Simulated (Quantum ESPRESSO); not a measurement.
## AlAs under uniaxial strain along [110]

How do the gap, the valleys and the masses of AlAs change under stress along [110]? The cell was relaxed beforehand at this level; its volume lies 3.6 % over that of the starting entry.

Calculated with Quantum ESPRESSO 7.5; DFT PBE, scalar-relativistic, plane waves, PseudoDojo norm-conserving pseudopotentials, table sr-pbe-0.4.1-standard.

## Step 1: Set-up

Symmetry: F-43m, No. 216, cubic system. The conventional cell has a = 5.727 Å, b = 5.727 Å, c = 5.727 Å, α = 90.00°, β = 90.00°, γ = 90.00°. Nearest to Al lie 4 As at 2.48 Å. As has 4 Al at 2.48 Å nearest. Farther neighbours are not listed.

Structure file:

```cif
data_structure
_symmetry_space_group_name_H-M 'P 1'
_symmetry_Int_Tables_number 1
_cell_length_a 4.0499
_cell_length_b 4.0499
_cell_length_c 4.0499
_cell_angle_alpha 60.000
_cell_angle_beta 60.000
_cell_angle_gamma 60.000
_cell_volume 46.97
loop_
_atom_site_label
_atom_site_type_symbol
_atom_site_fract_x
_atom_site_fract_y
_atom_site_fract_z
_atom_site_occupancy
Al1 Al 0.00000 0.00000 0.00000 1
As2 As 0.75000 0.75000 0.75000 1
```

## Step 2: Ground state

The ground state of the cell from which the strained cells are made.

scf.in reads:

```
&control
   calculation = 'scf'
   prefix = 'x'
   outdir = './tmp'
   pseudo_dir = './pseudo'
   tprnfor = .true.
   tstress = .true.
/
&system
   ibrav = 0
   nat = 2
   ntyp = 2
   ecutwfc = 84.0
   occupations = 'fixed'
   nbnd = 11
/
&electrons
   conv_thr = 1.0d-12
   mixing_beta = 0.7
   electron_maxstep = 100
/
ATOMIC_SPECIES
 Al     26.9815  Al.upf
 As     74.9216  As.upf
CELL_PARAMETERS angstrom
     0.000000000    2.863733927    2.863733927
     2.863733927    0.000000000    2.863733927
     2.863733927    2.863733927    0.000000000
ATOMIC_POSITIONS crystal
 Al     0.000000000   0.000000000   0.000000000
 As     0.750000000   0.750000000   0.750000000
K_POINTS automatic
 6 6 6 0 0 0
```

Started as:

```bash
OMP_NUM_THREADS=1 mpirun -n 4 pw.x -nk 4 -in scf.in > scf.out
```

What it wrote:

```text
Program PWSCF v.7.5

     This program is part of the open-source Quantum ESPRESSO suite
     for quantum simulation of materials; please cite
         "P. Giannozzi et al., J. Phys.:Condens. Matter 21 395502 (2009);
         "P. Giannozzi et al., J. Phys.:Condens. Matter 29 465901 (2017);
         "P. Giannozzi et al., J. Chem. Phys. 152 154105 (2020);
     in publications or presentations arising from this work. More details at

     Message from routine setup:
[...]
Total force =     0.000000     Total SCF correction =     0.000000

     Computing stress (Cartesian axis) and pressure

          total   stress  (Ry/bohr**3)                   (kbar)     P=        0.27
   0.00000180   0.00000000   0.00000000            0.27        0.00        0.00
   0.00000000   0.00000180   0.00000000            0.00        0.27        0.00
   0.00000000   0.00000000   0.00000180            0.00        0.00        0.27

     Writing all to output data dir ./tmp/x.save/ :
     XML data file, charge density, pseudopotentials, collected wavefunctions

   JOB DONE.
[key lines of the parts left out:]
!    total energy              =    -216.83984291 Ry
convergence has been achieved in  10 iterations
```

Elapsed: 4.4 s, on 4 MPI ranks of Arm Neoverse V2, shared host; peak memory 0.08 GiB; 17 s of CPU time.

This step gave:

* free energy: -2950.2564 eV
* energy per atom: -1475.1282 eV
* volume per atom: 23.49 Å³
* pressure: 0.02700 GPa
* gap on the ground-state mesh: 1.495 eV

At this level the gap is 1.50 eV on the k-mesh of the self-consistent run, which can miss the band edges.

## Step 3: Cell, strain +0 %

The unstrained member of the series.

relax.in reads:

```
&control
   calculation = 'relax'
   prefix = 'x'
   outdir = './tmp'
   pseudo_dir = './pseudo'
   tprnfor = .true.
   tstress = .true.
   forc_conv_thr = 1.5d-04
   etot_conv_thr = 1.0d-06
   nstep = 40
/
&system
   ibrav = 0
   nat = 2
   ntyp = 2
   ecutwfc = 84.0
   occupations = 'smearing'
   smearing = 'gaussian'
   degauss = 0.001
/
&electrons
   conv_thr = 1.0d-10
   mixing_beta = 0.7
   electron_maxstep = 100
/
&ions
/
ATOMIC_SPECIES
 Al     26.9815  Al.upf
 As     74.9216  As.upf
CELL_PARAMETERS angstrom
    -0.000143187    2.863877114    2.864115758
     2.863877114   -0.000143187    2.864115758
     2.863733927    2.863733927    0.000000000
ATOMIC_POSITIONS crystal
 Al     0.000000000   0.000000000   0.000000000
 As     0.750000000   0.750000000   0.750000000
K_POINTS automatic
 6 6 6 0 0 0
```

Started as:

```bash
OMP_NUM_THREADS=1 mpirun -n 4 pw.x -nk 4 -in relax.in > relax.out
```

What it wrote:

```text
[banner, memory and clock lines left out]
Program PWSCF v.7.5

     Message from routine setup:
     using ibrav=0 with symmetry is DISCOURAGED, use correct ibrav instead

     G-vector sticks info

     bravais-lattice index     =            0
     lattice parameter (alat)  =       7.6540  a.u.
     unit-cell volume          =     317.0487 (a.u.)^3
     number of atoms/cell      =            2
     number of atomic types    =            2
[...]
Gradient error          =      2.6E-05 Ry/Bohr

     bfgs converged in   1 scf cycles and   0 bfgs steps
     (criteria: energy <  1.0E-06 Ry, force <  1.5E-04 Ry/Bohr)

     End of BFGS Geometry Optimization

     Final energy             =    -216.8398429955 Ry
Begin final coordinates

ATOMIC_POSITIONS (crystal)
Al               0.0000000000        0.0000000000        0.0000000000
As               0.7500000000        0.7500000000        0.7500000000
End final coordinates

     XML data file, charge density, pseudopotentials, collected wavefunctions
[key lines of the parts left out:]
!    total energy              =    -216.83984300 Ry
the Fermi energy is     6.5145 ev
convergence has been achieved in   9 iterations
```

Elapsed: 11 s, on 4 MPI ranks; peak memory 0.08 GiB; 43 s of CPU time.

No atom moved by 0.005 Å in the relaxation.

The pressure is 0.01 GPa.

## Step 4: Band edges, strain +0 %

Central differences along 13 directions give the curvature at each extremum. Two step lengths are used, which the caption names.

bands.in reads:

```
&control
  verbosity = 'high'
   calculation = 'bands'
   prefix = 'x'
   outdir = './tmp'
   pseudo_dir = './pseudo'
/
&system
  nbnd = 17
   ibrav = 0
   nat = 2
   ntyp = 2
   ecutwfc = 84.0
   occupations = 'smearing'
   smearing = 'gaussian'
   degauss = 0.001
/
&electrons
  diago_full_acc = .true.
  diago_thr_init = 1.0d-9
   conv_thr = 1.0d-10
   mixing_beta = 0.7
   electron_maxstep = 100
/
ATOMIC_SPECIES
 Al     26.9815  Al.upf
 As     74.9216  As.upf
CELL_PARAMETERS angstrom
    -0.000143187    2.863877114    2.864115758
     2.863877114   -0.000143187    2.864115758
     2.863733927    2.863733927    0.000000000
ATOMIC_POSITIONS crystal
 Al     0.000000000   0.000000000   0.000000000
 As     0.750000000   0.750000000   0.750000000
K_POINTS crystal
 212
   0.000000000 -0.500000000 -0.500000000 1
  -0.000000912 -0.481767992 -0.481768904 1
   0.018232008 -0.500000912 -0.481768904 1
   0.018233527 -0.481766473 -0.500000000 1
   0.012891332 -0.487108668 -0.474217336 1
  -0.012892621 -0.487107379 -0.500000000 1
   0.012892406 -0.474214973 -0.487108668 1
  -0.012893695 -0.500001074 -0.487108668 1
      [... 204 more points cut here ...]
```

Started as:

```bash
OMP_NUM_THREADS=1 mpirun -n 4 pw.x -nk 4 -in bands.in > bands.out
```

What it wrote:

```text
[banner, memory and clock lines left out]
Program PWSCF v.7.5

     Atomic positions and unit cell read from directory:
     ./tmp/x.save/

     Message from routine setup:
     using ibrav=0 with symmetry is DISCOURAGED, use correct ibrav instead

     G-vector sticks info

     bravais-lattice index     =            0
     lattice parameter (alat)  =       7.6540  a.u.
     unit-cell volume          =     317.0487 (a.u.)^3
     number of atoms/cell      =            2
     number of atomic types    =            2
     number of electrons       =        18.00
[...]
k =-0.6814-0.0000 0.0000 (  4120 PWs)   bands (ev):

   -28.3290 -28.3267 -28.3267 -28.3191 -28.3179  -3.7130   0.8307   4.0303
[...]
18.9392

          k =-0.7071 0.0257 0.0000 (  4126 PWs)   bands (ev):

[...]
19.2169

          k =-0.7071-0.0000 0.0258 (  4126 PWs)   bands (ev):

[...]
19.2179

     [... levels at further points cut ...]
          k = 0.0112-0.0112-0.0112 (  4111 PWs)   bands (ev):

   -28.3284 -28.3284 -28.3283 -28.3187 -28.3187  -5.5523   6.0807   6.1175
     6.1180   7.9227  10.3547  10.3585  10.3592  14.8371  15.0758  15.0773
    17.4433

     XML data file, pseudopotentials, collected wavefunctions
```

Run time: 38 s. Hardware: 4 MPI ranks; peak memory 0.08 GiB; 2.5 min of CPU time.

Principal masses from central differences at 0.008 and 0.03 1/Å; none where several bands meet, where no mass tensor could be fitted or where the gap at the point is too small for a parabola; 0.04 and 0.08 1/Å away from Γ, extrapolated to zero step, since the plane-wave count jumps with k; further search points (duplicates, points on the flank of a listed extremum, points without a mass tensor) are left out. Band extrema:

```tsv
band	point	k1	k2	k3	valleys in the zone	degeneracy	E - E_VBM (eV)	direct gap there (eV)	m1 (m_e)	m2 (m_e)	m3 (m_e)	DOS mass of one valley (m_e)	conductivity mass (m_e)	non-parabolicity (1/eV)
conduction	(0,-0.5,0.5)	0	-0.5	0.5	3	1	1.495	3.59	0.243	0.243	0.895	0.375	0.321	-
conduction	Γ	0	0	0	1	1	1.769	1.769	0.102	0.102	0.103	0.102	0.102	0.69
valence	Γ	0	0	0	1	3	0	1.769	-	-	-	-	-	-
```

The gap is 1.495 eV. Spin–orbit coupling, left out, would remix the top valence bands.

## Step 5: Cell, strain -0.5 %

The strain along the axis is imposed. The two axes across it are adjusted in a few runs until their stresses vanish, with the ions relaxed where symmetry leaves them free; the last run is shown.

The cell differs from the one that the last finished run ended in (c 4.050 → 4.030 Å).

Changes to relax.in since step 3:

```diff
@@ -31,5 +31,5 @@
 CELL_PARAMETERS angstrom
-    -0.000143187    2.863877114    2.864115758
-     2.863877114   -0.000143187    2.864115758
-     2.863733927    2.863733927    0.000000000
+    -0.007494015    2.856909273    2.870842063
+     2.856909273   -0.007494015    2.870842063
+     2.849415257    2.849415257    0.000000000
 ATOMIC_POSITIONS crystal
```

Started as:

```bash
OMP_NUM_THREADS=1 mpirun -n 4 pw.x -nk 4 -in relax.in > relax.out
```

What it wrote:

```text
[banner, memory and clock lines left out]
Program PWSCF v.7.5

     Message from routine setup:
     using ibrav=0 with symmetry is DISCOURAGED, use correct ibrav instead

     G-vector sticks info

     bravais-lattice index     =            0
     lattice parameter (alat)  =       7.6537  a.u.
     unit-cell volume          =     316.2466 (a.u.)^3
     number of atoms/cell      =            2
     number of atomic types    =            2
[...]
bfgs converged in   4 scf cycles and   3 bfgs steps
     (criteria: energy <  1.0E-06 Ry, force <  1.5E-04 Ry/Bohr)

     End of BFGS Geometry Optimization

     Final energy             =    -216.8398125550 Ry

     File ./tmp/x.bfgs deleted, as requested
Begin final coordinates

ATOMIC_POSITIONS (crystal)
Al               0.0003699560        0.0003699560       -0.0003699560
As               0.7496300440        0.7496300440        0.7503699560
End final coordinates

     XML data file, charge density, pseudopotentials, collected wavefunctions
[key lines of the parts left out:]
!    total energy              =    -216.83981255 Ry
the Fermi energy is     6.5840 ev
convergence has been achieved in   5 iterations
```

Wall time 27 s (4 MPI ranks); peak memory 0.1 GiB.

Hardly anything moved in the relaxation; the energy changed by under 0.2 meV an atom.

With a free strain of +0.02 % and +0.25 %, built into this cell, the stress on the free axes is gone.

## Step 6: Band edges, strain -0.5 %

bands.in reads:

```
&control
  verbosity = 'high'
   calculation = 'bands'
   prefix = 'x'
   outdir = './tmp'
   pseudo_dir = './pseudo'
/
&system
  nbnd = 17
   ibrav = 0
   nat = 2
   ntyp = 2
   ecutwfc = 84.0
   occupations = 'smearing'
   smearing = 'gaussian'
   degauss = 0.001
/
&electrons
  diago_full_acc = .true.
  diago_thr_init = 1.0d-9
   conv_thr = 1.0d-10
   mixing_beta = 0.7
   electron_maxstep = 100
/
ATOMIC_SPECIES
 Al     26.9815  Al.upf
 As     74.9216  As.upf
CELL_PARAMETERS angstrom
    -0.007494015    2.856909273    2.870842063
     2.856909273   -0.007494015    2.870842063
     2.849415257    2.849415257    0.000000000
ATOMIC_POSITIONS crystal
 Al     0.000369956   0.000369956  -0.000369956
 As     0.749630044   0.749630044   0.750369956
K_POINTS crystal
 212
   0.000000000  0.500000000  0.500000000 1
  -0.000047708  0.518187649  0.518139941 1
   0.018187649  0.499952292  0.518139941 1
   0.018276348  0.518276348  0.500000000 1
   0.012826875  0.512826875  0.525653750 1
  -0.012894345  0.512894345  0.500000000 1
   0.012889595  0.525783940  0.512826875 1
  -0.012957065  0.499937280  0.512826875 1
      [... 204 more points cut here ...]
```

Started as:

```bash
OMP_NUM_THREADS=1 mpirun -n 4 pw.x -nk 4 -in bands.in > bands.out
```

What it wrote:

```text
[banner, memory and clock lines left out]
Program PWSCF v.7.5

     Atomic positions and unit cell read from directory:
     ./tmp/x.save/

     Message from routine setup:
     using ibrav=0 with symmetry is DISCOURAGED, use correct ibrav instead

     G-vector sticks info

     bravais-lattice index     =            0
     lattice parameter (alat)  =       7.6537  a.u.
     unit-cell volume          =     316.2466 (a.u.)^3
     number of atoms/cell      =            2
     number of atomic types    =            2
     number of electrons       =        18.00
[...]
k = 0.7346 0.0019-0.0000 (  4124 PWs)   bands (ev):

   -28.3025 -28.2999 -28.2992 -28.2919 -28.2908  -3.6868   0.8594   4.0414
[...]
18.9728

          k = 0.7088 0.0276-0.0000 (  4124 PWs)   bands (ev):

[...]
19.2297

          k = 0.7088 0.0019 0.0258 (  4122 PWs)   bands (ev):

[...]
19.2363

     [... levels at further points cut ...]
          k = 0.0112-0.0112-0.0112 (  4089 PWs)   bands (ev):

   -28.3023 -28.3010 -28.3008 -28.2921 -28.2910  -5.5388   6.0941   6.1300
     6.1740   7.9685  10.3565  10.3954  10.4164  14.8777  15.0651  15.1528
    17.4238

     XML data file, pseudopotentials, collected wavefunctions
```

Wall time 38 s (4 MPI ranks); peak memory 0.1 GiB.

Principal masses from central differences at 0.008 and 0.03 1/Å; none where several bands meet, where no mass tensor could be fitted or where the gap at the point is too small for a parabola; 0.04 and 0.08 1/Å away from Γ, extrapolated to zero step, since the plane-wave count jumps with k; none for the valence maximum, since another band lies close below it and the curvature changes within a few kT or between the two step lengths. Band extrema:

```tsv
band	point	k1	k2	k3	valleys in the zone	degeneracy	E - E_VBM (eV)	direct gap there (eV)	m1 (m_e)	m2 (m_e)	m3 (m_e)	DOS mass of one valley (m_e)	conductivity mass (m_e)	non-parabolicity (1/eV)
conduction	(0,0.5,0.5)	0	0.5	0.5	2	1	1.454	3.594	0.243	0.244	0.894	0.376	0.321	-
conduction	(0.5,0.5,0)	0.5	0.5	0	1	1	1.476	3.554	0.225	0.259	0.885	0.372	0.318	-
conduction	Γ	0	0	0	1	1	1.759	1.759	0.101	0.104	0.105	0.103	0.103	0.68
valence	Γ	0	0	0	1	1	0	1.759	-	-	-	-	-	-
```

The gap is 1.454 eV, -40 meV against the first member of the series.

## Step 7: Cell, strain +0.5 %

The cell differs from the one that the last finished run ended in (c 4.030 → 4.070 Å, α 60.2 → 59.8°, β 60.2 → 59.8°).

Changes to relax.in since step 5:

```diff
@@ -31,5 +31,5 @@
 CELL_PARAMETERS angstrom
-    -0.007494015    2.856909273    2.870842063
-     2.856909273   -0.007494015    2.870842063
-     2.849415257    2.849415257    0.000000000
+     0.007236031    2.870816566    2.857655243
+     2.870816566    0.007236031    2.857655243
+     2.878052597    2.878052597    0.000000000
 ATOMIC_POSITIONS crystal
```

Started as:

```bash
OMP_NUM_THREADS=1 mpirun -n 4 pw.x -nk 4 -in relax.in > relax.out
```

What it wrote:

```text
[banner, memory and clock lines left out]
Program PWSCF v.7.5

     Message from routine setup:
     using ibrav=0 with symmetry is DISCOURAGED, use correct ibrav instead

     G-vector sticks info

     bravais-lattice index     =            0
     lattice parameter (alat)  =       7.6546  a.u.
     unit-cell volume          =     317.8664 (a.u.)^3
     number of atoms/cell      =            2
     number of atomic types    =            2
[...]
bfgs converged in   4 scf cycles and   3 bfgs steps
     (criteria: energy <  1.0E-06 Ry, force <  1.5E-04 Ry/Bohr)

     End of BFGS Geometry Optimization

     Final energy             =    -216.8398165422 Ry

     File ./tmp/x.bfgs deleted, as requested
Begin final coordinates

ATOMIC_POSITIONS (crystal)
Al              -0.0003546933       -0.0003546933        0.0003546933
As               0.7503546933        0.7503546933        0.7496453067
End final coordinates

     XML data file, charge density, pseudopotentials, collected wavefunctions
[key lines of the parts left out:]
!    total energy              =    -216.83981654 Ry
the Fermi energy is     6.5015 ev
convergence has been achieved in   5 iterations
```

Elapsed: 28 s, on 4 MPI ranks; peak memory 0.1 GiB; 1.9 min of CPU time.

Hardly anything moved in the relaxation; the energy changed by under 0.2 meV an atom.

With a free strain of -0.01 % and -0.21 %, built into this cell, the stress on the free axes is gone.

## Step 8: Band edges, strain +0.5 %

bands.in reads:

```
&control
  verbosity = 'high'
   calculation = 'bands'
   prefix = 'x'
   outdir = './tmp'
   pseudo_dir = './pseudo'
/
&system
  nbnd = 17
   ibrav = 0
   nat = 2
   ntyp = 2
   ecutwfc = 84.0
   occupations = 'smearing'
   smearing = 'gaussian'
   degauss = 0.001
/
&electrons
  diago_full_acc = .true.
  diago_thr_init = 1.0d-9
   conv_thr = 1.0d-10
   mixing_beta = 0.7
   electron_maxstep = 100
/
ATOMIC_SPECIES
 Al     26.9815  Al.upf
 As     74.9216  As.upf
CELL_PARAMETERS angstrom
     0.007236031    2.870816566    2.857655243
     2.870816566    0.007236031    2.857655243
     2.878052597    2.878052597    0.000000000
ATOMIC_POSITIONS crystal
 Al    -0.000354693  -0.000354693   0.000354693
 As     0.750354693   0.750354693   0.749645307
K_POINTS crystal
 212
   0.000000000  0.500000000  0.500000000 1
   0.000046066  0.518276186  0.518322252 1
   0.018276186  0.500046066  0.518322252 1
   0.018192398  0.518192398  0.500000000 1
   0.012955789  0.512955789  0.525911577 1
  -0.012890641  0.512890641  0.500000000 1
   0.012896542  0.525787183  0.512955789 1
  -0.012831395  0.500059247  0.512955789 1
      [... 204 more points cut here ...]
```

Started as:

```bash
OMP_NUM_THREADS=1 mpirun -n 4 pw.x -nk 4 -in bands.in > bands.out
```

What it wrote:

```text
[banner, memory and clock lines left out]
Program PWSCF v.7.5

     Atomic positions and unit cell read from directory:
     ./tmp/x.save/

     Message from routine setup:
     using ibrav=0 with symmetry is DISCOURAGED, use correct ibrav instead

     G-vector sticks info

     bravais-lattice index     =            0
     lattice parameter (alat)  =       7.6546  a.u.
     unit-cell volume          =     317.8664 (a.u.)^3
     number of atoms/cell      =            2
     number of atomic types    =            2
     number of electrons       =        18.00
[...]
k = 0.7313-0.0018-0.0000 (  4142 PWs)   bands (ev):

   -28.3562 -28.3548 -28.3537 -28.3470 -28.3449  -3.7391   0.8022   4.0184
[...]
18.9094

          k = 0.7055 0.0240 0.0000 (  4134 PWs)   bands (ev):

[...]
19.1334

          k = 0.7055-0.0018 0.0258 (  4140 PWs)   bands (ev):

[...]
19.1474

     [... levels at further points cut ...]
          k = 0.0112-0.0112-0.0112 (  4131 PWs)   bands (ev):

   -28.3563 -28.3560 -28.3548 -28.3467 -28.3455  -5.5660   6.0636   6.0661
     6.1040   7.8743  10.3023  10.3214  10.3544  14.7963  15.0032  15.0841
    17.3840

     XML data file, pseudopotentials, collected wavefunctions
```

Wall time 41 s (4 MPI ranks); peak memory 0.1 GiB.

Principal masses from central differences at 0.008 and 0.03 1/Å; none where several bands meet, where no mass tensor could be fitted or where the gap at the point is too small for a parabola; 0.04 and 0.08 1/Å away from Γ, extrapolated to zero step, since the plane-wave count jumps with k; none for the valence maximum, since another band lies close below it and the curvature changes within a few kT or between the two step lengths. Band extrema:

```tsv
band	point	k1	k2	k3	valleys in the zone	degeneracy	E - E_VBM (eV)	direct gap there (eV)	m1 (m_e)	m2 (m_e)	m3 (m_e)	DOS mass of one valley (m_e)	conductivity mass (m_e)	non-parabolicity (1/eV)
conduction	(0,0.5,0.5)	0	0.5	0.5	2	1	1.492	3.586	0.242	0.243	0.896	0.375	0.32	-
conduction	(0.5,0.5,0)	0.5	0.5	0	1	1	1.469	3.564	0.229	0.263	0.904	0.379	0.324	-
conduction	Γ	0	0	0	1	1	1.734	1.734	0.1	0.101	0.103	0.102	0.102	0.69
valence	Γ	0	0	0	1	1	0	1.734	-	-	-	-	-	-
```

The gap is 1.469 eV, -26 meV against the first member of the series.

[end of part 1 of 3]

[Launcher and loader lines and one remark on files are left out of these logs.]

[Logs are printed without paths, hosts, clocks, repeated set-up lines and the standing remarks that a program may print on its own settings, such as how far it seeks lower states.]

[Hosts, paths, dates, database ids (printed as entryN), source tags and the programs' standing remarks are cut or masked in the printed files.]
